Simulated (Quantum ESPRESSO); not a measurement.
# SrO: deformation potentials from strained cells, part 2 of 3

What does a small strain do to the gap and valleys of SrO? The cell was relaxed beforehand at this level; its volume lies 6.1 % under that of the starting entry.

Quantum ESPRESSO 7.5; DFT LDA, scalar-relativistic, plane waves, PseudoDojo norm-conserving pseudopotentials.

So far. Step 3 (Curvature at the band edges): The refined gap is 2.654 eV, within a few meV of the value on the ground-state mesh. Step 6 (Ground state of the strained cell: uniform, -1 %): The run ends at a pressure of 2.69 GPa.

## (9) Strained cell: along x, +1 %

Contents of bands.in:

```
 &control
  verbosity = 'high'
    calculation='bands',
    prefix='x',
    outdir='./tmp',
    pseudo_dir='./pseudo',
 /
 &system
  nbnd = 23
    ibrav=0,
    nat=4,
    ntyp=2,
    ecutwfc=84.0,
    occupations='fixed',
 /
 &electrons
  diago_full_acc = .true.
  diago_thr_init = 1.0d-9
    conv_thr=1.0d-10,
    mixing_beta=0.7,
    electron_maxstep=100,
 /
 ATOMIC_SPECIES
 Sr     87.6200  Sr.upf
 O      15.9990  O.upf
CELL_PARAMETERS angstrom
     4.228624820    0.000000000    0.000000000
    -2.114312410    3.625838136    0.000000000
     0.000000000    0.000000000    5.046337504
ATOMIC_POSITIONS crystal
 Sr     0.332491658   0.664983316   0.937499752
 Sr     0.667508342   0.335016684   0.437499752
 O      0.332824347   0.665648694   0.437500248
 O      0.667175653   0.334351306   0.937500248
K_POINTS crystal
 2
   0.000000000  0.000000000  0.000000000 1
   0.000000000  0.000000000  0.000000000 1
```

On the command line:

```console
OMP_NUM_THREADS=1 mpirun -n 4 pw.x -nk 4 -in bands.in > bands.out
```

Output:

```text
[banner, memory and clock lines left out]
Program PWSCF v.7.5

     Atomic positions and unit cell read from directory:
     ./tmp/x.save/

     Message from routine setup:
     using ibrav=0 with symmetry is DISCOURAGED, use correct ibrav instead

     Message from routine divide_et_impera:
     suboptimal parallelization: some nodes have no k-points

     G-vector sticks info

     bravais-lattice index     =            0
     lattice parameter (alat)  =       7.9909  a.u.
     unit-cell volume          =     522.1322 (a.u.)^3
     number of atoms/cell      =            4
[...]
ethr =  1.00E-09,  avg # of iterations = 55.0

     End of band structure calculation

          k = 0.0000 0.0000 0.0000 (  6787 PWs)   bands (ev):

   -25.8076 -25.5911  -8.5819  -8.5566  -8.5022  -8.0126  -8.0046  -7.6427
    -7.6389  -7.4205   5.0016   5.0118   5.2403   5.2418   5.9547   6.1608
     8.7654  12.2710  12.3387  13.5108  14.4997  14.8567  15.0413

          k = 0.0000 0.0000 0.0000 (  6787 PWs)   bands (ev):

   -25.8076 -25.5911  -8.5819  -8.5566  -8.5022  -8.0126  -8.0046  -7.6427
    -7.6389  -7.4205   5.0016   5.0118   5.2403   5.2418   5.9547   6.1608
     8.7654  12.2710  12.3387  13.5108  14.4997  14.8567  15.0413

     XML data file, pseudopotentials, collected wavefunctions
```

Elapsed: 2.4 s, on 4 MPI ranks of Arm Neoverse V2, shared host; peak memory 0.24 GiB.

From the highest filled level of the list; bands 1 to 16 are filled. Levels at the listed points:

```
k1  k2  k3  band 14 (eV)  band 15 (eV)  band 16 (eV)  band 17 (eV)  band 18 (eV)  band 19 (eV)
 0   0   0        -0.919       -0.2062             0         2.605          6.11         6.178
 0   0   0        -0.919       -0.2062             0         2.605          6.11         6.178
```

## (10) Ground state of the strained cell: along x, -1 %

The same strain reversed: the difference of the two runs gives the linear term.

The cell differs from the one that the last finished run ended in (a 4.229 → 4.145 Å, b 4.197 → 4.176 Å, γ 120.2 → 119.8°).

Contents of relax.in:

```
 &control
    calculation='relax',
    prefix='x',
    outdir='./tmp',
    pseudo_dir='./pseudo',
    tprnfor=.true.,
    tstress=.true.,
    forc_conv_thr=1.5d-04,
    etot_conv_thr=1.0d-06,
    nstep=40,
 /
 &system
    ibrav=0,
    nat=4,
    ntyp=2,
    ecutwfc=84.0,
    occupations='fixed',
    nbnd=18,
 /
 &electrons
    conv_thr=1.0d-10,
    mixing_beta=0.7,
    electron_maxstep=100,
 /
 &ions
 /
ATOMIC_SPECIES
 Sr     87.6200  Sr.upf
 O      15.9990  O.upf
CELL_PARAMETERS angstrom
     4.144889675    0.000000000    0.000000000
    -2.072444837    3.625838136    0.000000000
     0.000000000    0.000000000    5.046337504
ATOMIC_POSITIONS crystal
 Sr     0.333333333   0.666666667   0.937500000
 Sr     0.666666667   0.333333333   0.437500000
 O      0.333333333   0.666666667   0.437500000
 O      0.666666667   0.333333333   0.937500000
K_POINTS automatic
 6 6 4 0 0 0
```

On the command line:

```console
OMP_NUM_THREADS=1 mpirun -n 4 pw.x -nk 4 -in relax.in > relax.out
```

Output:

```text
[banner, memory and clock lines left out]
Program PWSCF v.7.5

     Message from routine setup:
     using ibrav=0 with symmetry is DISCOURAGED, use correct ibrav instead

     G-vector sticks info

     bravais-lattice index     =            0
     lattice parameter (alat)  =       7.8327  a.u.
     unit-cell volume          =     511.7929 (a.u.)^3
     number of atoms/cell      =            4
     number of atomic types    =            2
     number of electrons       =        32.00
[...]
bfgs converged in   5 scf cycles and   4 bfgs steps
     (criteria: energy <  1.0E-06 Ry, force <  1.5E-04 Ry/Bohr)

     End of BFGS Geometry Optimization

     Final energy             =    -203.6138986241 Ry

     File ./tmp/x.bfgs deleted, as requested
Begin final coordinates

ATOMIC_POSITIONS (crystal)
[...]
O                0.3338760280        0.6677520570        0.4375002263
O                0.6661239720        0.3322479430        0.9375002263
End final coordinates

     XML data file, charge density, pseudopotentials, collected wavefunctions
[key lines of the parts left out:]
!    total energy              =    -203.61389862 Ry
convergence has been achieved in   7 iterations
```

Wall time 73 s (4 MPI ranks); peak memory 0.24 GiB.

The steps of the relaxation:

```
step  energy less that of the first step (eV)  largest force (eV/Å)
   1                                   0.0000                0.0726
   2                                  -0.0003                0.0553
   3                                  -0.0005                0.0362
   4                                  -0.0006                0.0076
   5                                  -0.0006                0.0022
```

From the first step to the last the energy fell by 0.001 eV, and the largest move was 0.006 Å (Sr1 and 1 other atom alike).

## (11) Strained cell: along x, -1 %

bands.in: that of step 9 with these lines changed.

```diff
@@ -26,10 +26,10 @@
 CELL_PARAMETERS angstrom
-     4.228624820    0.000000000    0.000000000
-    -2.114312410    3.625838136    0.000000000
+     4.144889675    0.000000000    0.000000000
+    -2.072444837    3.625838136    0.000000000
      0.000000000    0.000000000    5.046337504
 ATOMIC_POSITIONS crystal
- Sr     0.332491658   0.664983316   0.937499752
- Sr     0.667508342   0.335016684   0.437499752
- O      0.332824347   0.665648694   0.437500248
- O      0.667175653   0.334351306   0.937500248
+ Sr     0.334183475   0.668366950   0.937499774
+ Sr     0.665816525   0.331633050   0.437499774
+ O      0.333876028   0.667752057   0.437500226
+ O      0.666123972   0.332247943   0.937500226
 K_POINTS crystal
```

On the command line:

```console
OMP_NUM_THREADS=1 mpirun -n 4 pw.x -nk 4 -in bands.in > bands.out
```

Output:

```text
[banner, memory and clock lines left out]
Program PWSCF v.7.5

     Atomic positions and unit cell read from directory:
     ./tmp/x.save/

     Message from routine setup:
     using ibrav=0 with symmetry is DISCOURAGED, use correct ibrav instead

     Message from routine divide_et_impera:
     suboptimal parallelization: some nodes have no k-points

     G-vector sticks info

     bravais-lattice index     =            0
     lattice parameter (alat)  =       7.8327  a.u.
     unit-cell volume          =     511.7929 (a.u.)^3
     number of atoms/cell      =            4
[...]
ethr =  1.00E-09,  avg # of iterations = 64.0

     End of band structure calculation

          k = 0.0000 0.0000 0.0000 (  6663 PWs)   bands (ev):

   -25.5413 -25.3106  -8.4184  -8.3815  -8.2787  -7.7482  -7.7398  -7.3670
    -7.3631  -7.1329   5.1539   5.1637   5.4144   5.4170   6.1489   6.3291
     9.0327  12.5326  12.6052  13.7874  14.6740  15.2560  15.4459

          k = 0.0000 0.0000 0.0000 (  6663 PWs)   bands (ev):

   -25.5413 -25.3106  -8.4184  -8.3815  -8.2787  -7.7482  -7.7398  -7.3670
    -7.3631  -7.1329   5.1539   5.1637   5.4144   5.4170   6.1489   6.3291
     9.0327  12.5326  12.6052  13.7874  14.6740  15.2560  15.4459

     XML data file, pseudopotentials, collected wavefunctions
```

Wall time 2.5 s (4 MPI ranks); peak memory 0.24 GiB; 9.6 s of CPU time.

From the highest filled level of the list; bands 1 to 16 are filled. Levels at the listed points:

```
k1  k2  k3  band 14 (eV)  band 15 (eV)  band 16 (eV)  band 17 (eV)  band 18 (eV)  band 19 (eV)
 0   0   0       -0.9121       -0.1802             0         2.704         6.204         6.276
 0   0   0       -0.9121       -0.1802             0         2.704         6.204         6.276
```

## (12) Ground state of the strained cell: along z, +1 %

A stretch along z gives the potentials and stresses for that axis.

The cell differs from the one that the last finished run ended in (a 4.145 → 4.187 Å, b 4.176 → 4.187 Å, c 5.046 → 5.097 Å, γ 119.8 → 120.0°).

Contents of scf.in:

```
 &control
    calculation='scf',
    prefix='x',
    outdir='./tmp',
    pseudo_dir='./pseudo',
    tprnfor=.true.,
    tstress=.true.,
 /
 &system
    ibrav=0,
    nat=4,
    ntyp=2,
    ecutwfc=84.0,
    occupations='fixed',
    nbnd=18,
 /
 &electrons
    conv_thr=1.0d-10,
    mixing_beta=0.7,
    electron_maxstep=100,
 /
ATOMIC_SPECIES
 Sr     87.6200  Sr.upf
 O      15.9990  O.upf
CELL_PARAMETERS angstrom
     4.186757247    0.000000000    0.000000000
    -2.093378623    3.625838136    0.000000000
     0.000000000    0.000000000    5.096800879
ATOMIC_POSITIONS crystal
 Sr     0.333333333   0.666666667   0.937500000
 Sr     0.666666667   0.333333333   0.437500000
 O      0.333333333   0.666666667   0.437500000
 O      0.666666667   0.333333333   0.937500000
K_POINTS automatic
 6 6 4 0 0 0
```

On the command line:

```console
OMP_NUM_THREADS=1 mpirun -n 4 pw.x -nk 4 -in scf.in > scf.out
```

Output:

```text
[banner, memory and clock lines left out]
Program PWSCF v.7.5

     Message from routine setup:
     using ibrav=0 with symmetry is DISCOURAGED, use correct ibrav instead

     G-vector sticks info

     bravais-lattice index     =            0
     lattice parameter (alat)  =       7.9118  a.u.
     unit-cell volume          =     522.1322 (a.u.)^3
     number of atoms/cell      =            4
     number of atomic types    =            2
     number of electrons       =        32.00
[...]
Total force =     0.000001     Total SCF correction =     0.000001
     SCF correction compared to forces is large: reduce conv_thr to get better values

     Computing stress (Cartesian axis) and pressure

          total   stress  (Ry/bohr**3)                   (kbar)     P=       -8.77
  -0.00002996   0.00000000   0.00000000           -4.41        0.00        0.00
   0.00000000  -0.00002996   0.00000000            0.00       -4.41        0.00
   0.00000000   0.00000000  -0.00011898            0.00        0.00      -17.50

     XML data file, charge density, pseudopotentials, collected wavefunctions
[key lines of the parts left out:]
!    total energy              =    -203.61378655 Ry
convergence has been achieved in  12 iterations
```

Run time: 14 s. Hardware: 4 MPI ranks; peak memory 0.24 GiB; 56 s of CPU time.

The run ends at a pressure of -0.88 GPa.

## (13) Strained cell: along z, +1 %

Contents of bands.in:

```
 &control
  verbosity = 'high'
    calculation='bands',
    prefix='x',
    outdir='./tmp',
    pseudo_dir='./pseudo',
 /
 &system
  nbnd = 23
    ibrav=0,
    nat=4,
    ntyp=2,
    ecutwfc=84.0,
    occupations='fixed',
 /
 &electrons
  diago_full_acc = .true.
  diago_thr_init = 1.0d-9
    conv_thr=1.0d-10,
    mixing_beta=0.7,
    electron_maxstep=100,
 /
ATOMIC_SPECIES
 Sr     87.6200  Sr.upf
 O      15.9990  O.upf
CELL_PARAMETERS angstrom
     4.186757247    0.000000000    0.000000000
    -2.093378623    3.625838136    0.000000000
     0.000000000    0.000000000    5.096800879
ATOMIC_POSITIONS crystal
 Sr     0.333333333   0.666666667   0.937500000
 Sr     0.666666667   0.333333333   0.437500000
 O      0.333333333   0.666666667   0.437500000
 O      0.666666667   0.333333333   0.937500000
K_POINTS crystal
 2
   0.000000000  0.000000000  0.000000000 1
   0.000000000  0.000000000  0.000000000 1
```

On the command line:

```console
OMP_NUM_THREADS=1 mpirun -n 4 pw.x -nk 4 -in bands.in > bands.out
```

Output:

```text
[banner, memory and clock lines left out]
Program PWSCF v.7.5

     Atomic positions and unit cell read from directory:
     ./tmp/x.save/

     Message from routine setup:
     using ibrav=0 with symmetry is DISCOURAGED, use correct ibrav instead

     Message from routine divide_et_impera:
     suboptimal parallelization: some nodes have no k-points

     G-vector sticks info

     bravais-lattice index     =            0
     lattice parameter (alat)  =       7.9118  a.u.
     unit-cell volume          =     522.1322 (a.u.)^3
     number of atoms/cell      =            4
[...]
ethr =  1.00E-09,  avg # of iterations = 54.0

     End of band structure calculation

          k = 0.0000 0.0000 0.0000 (  6833 PWs)   bands (ev):

   -25.8066 -25.5969  -8.5783  -8.5570  -8.5006  -7.9956  -7.9956  -7.6442
    -7.6442  -7.4231   4.9981   4.9981   5.2293   5.2293   5.8892   6.1197
     8.7801  12.3415  12.3415  13.4604  14.3199  15.0523  15.0523

          k = 0.0000 0.0000 0.0000 (  6833 PWs)   bands (ev):

   -25.8066 -25.5969  -8.5783  -8.5570  -8.5006  -7.9956  -7.9956  -7.6442
    -7.6442  -7.4231   4.9981   4.9981   5.2293   5.2293   5.8892   6.1197
     8.7801  12.3415  12.3415  13.4604  14.3199  15.0523  15.0523

     XML data file, pseudopotentials, collected wavefunctions
```

Elapsed: 2.4 s, on 4 MPI ranks; peak memory 0.24 GiB.

From the highest filled level of the list; bands 1 to 16 are filled. Levels at the listed points:

```
k1  k2  k3  band 14 (eV)  band 15 (eV)  band 16 (eV)  band 17 (eV)  band 18 (eV)  band 19 (eV)
 0   0   0       -0.8904       -0.2306             0          2.66         6.222         6.222
 0   0   0       -0.8904       -0.2306             0          2.66         6.222         6.222
```

## (14) Ground state of the strained cell: along z, -1 %

The same strain reversed: the difference of the two runs gives the linear term.

The cell differs from the one that the last finished run ended in (c 5.097 → 4.996 Å).

scf.in: that of step 12 with these lines changed.

```diff
@@ -27,3 +27,3 @@
     -2.093378623    3.625838136    0.000000000
-     0.000000000    0.000000000    5.096800879
+     0.000000000    0.000000000    4.995874129
 ATOMIC_POSITIONS crystal
```

On the command line:

```console
OMP_NUM_THREADS=1 mpirun -n 4 pw.x -nk 4 -in scf.in > scf.out
```

Output:

```text
[banner, memory and clock lines left out]
Program PWSCF v.7.5

     Message from routine setup:
     using ibrav=0 with symmetry is DISCOURAGED, use correct ibrav instead

     G-vector sticks info

     bravais-lattice index     =            0
     lattice parameter (alat)  =       7.9118  a.u.
     unit-cell volume          =     511.7929 (a.u.)^3
     number of atoms/cell      =            4
     number of atomic types    =            2
     number of electrons       =        32.00
[...]
Total force =     0.000001     Total SCF correction =     0.000000
     SCF correction compared to forces is large: reduce conv_thr to get better values

     Computing stress (Cartesian axis) and pressure

          total   stress  (Ry/bohr**3)                   (kbar)     P=        9.40
   0.00002922  -0.00000000   0.00000000            4.30       -0.00        0.00
  -0.00000000   0.00002922   0.00000000           -0.00        4.30        0.00
   0.00000000   0.00000000   0.00013336            0.00        0.00       19.62

     XML data file, charge density, pseudopotentials, collected wavefunctions
[key lines of the parts left out:]
!    total energy              =    -203.61375185 Ry
convergence has been achieved in  12 iterations
```

Elapsed: 14 s, on 4 MPI ranks; peak memory 0.24 GiB.

The run ends at a pressure of 0.94 GPa.

(Continued in part 3 of 3.)

[Launcher and loader lines and one remark on files are left out of these logs.]

[Logs are printed without paths, hosts, clocks, repeated set-up lines and the standing remarks that a program may print on its own settings, such as how far it seeks lower states.]

[Hosts, paths, dates, database ids (printed as entryN), source tags and the programs' standing remarks are cut or masked in the printed files.]
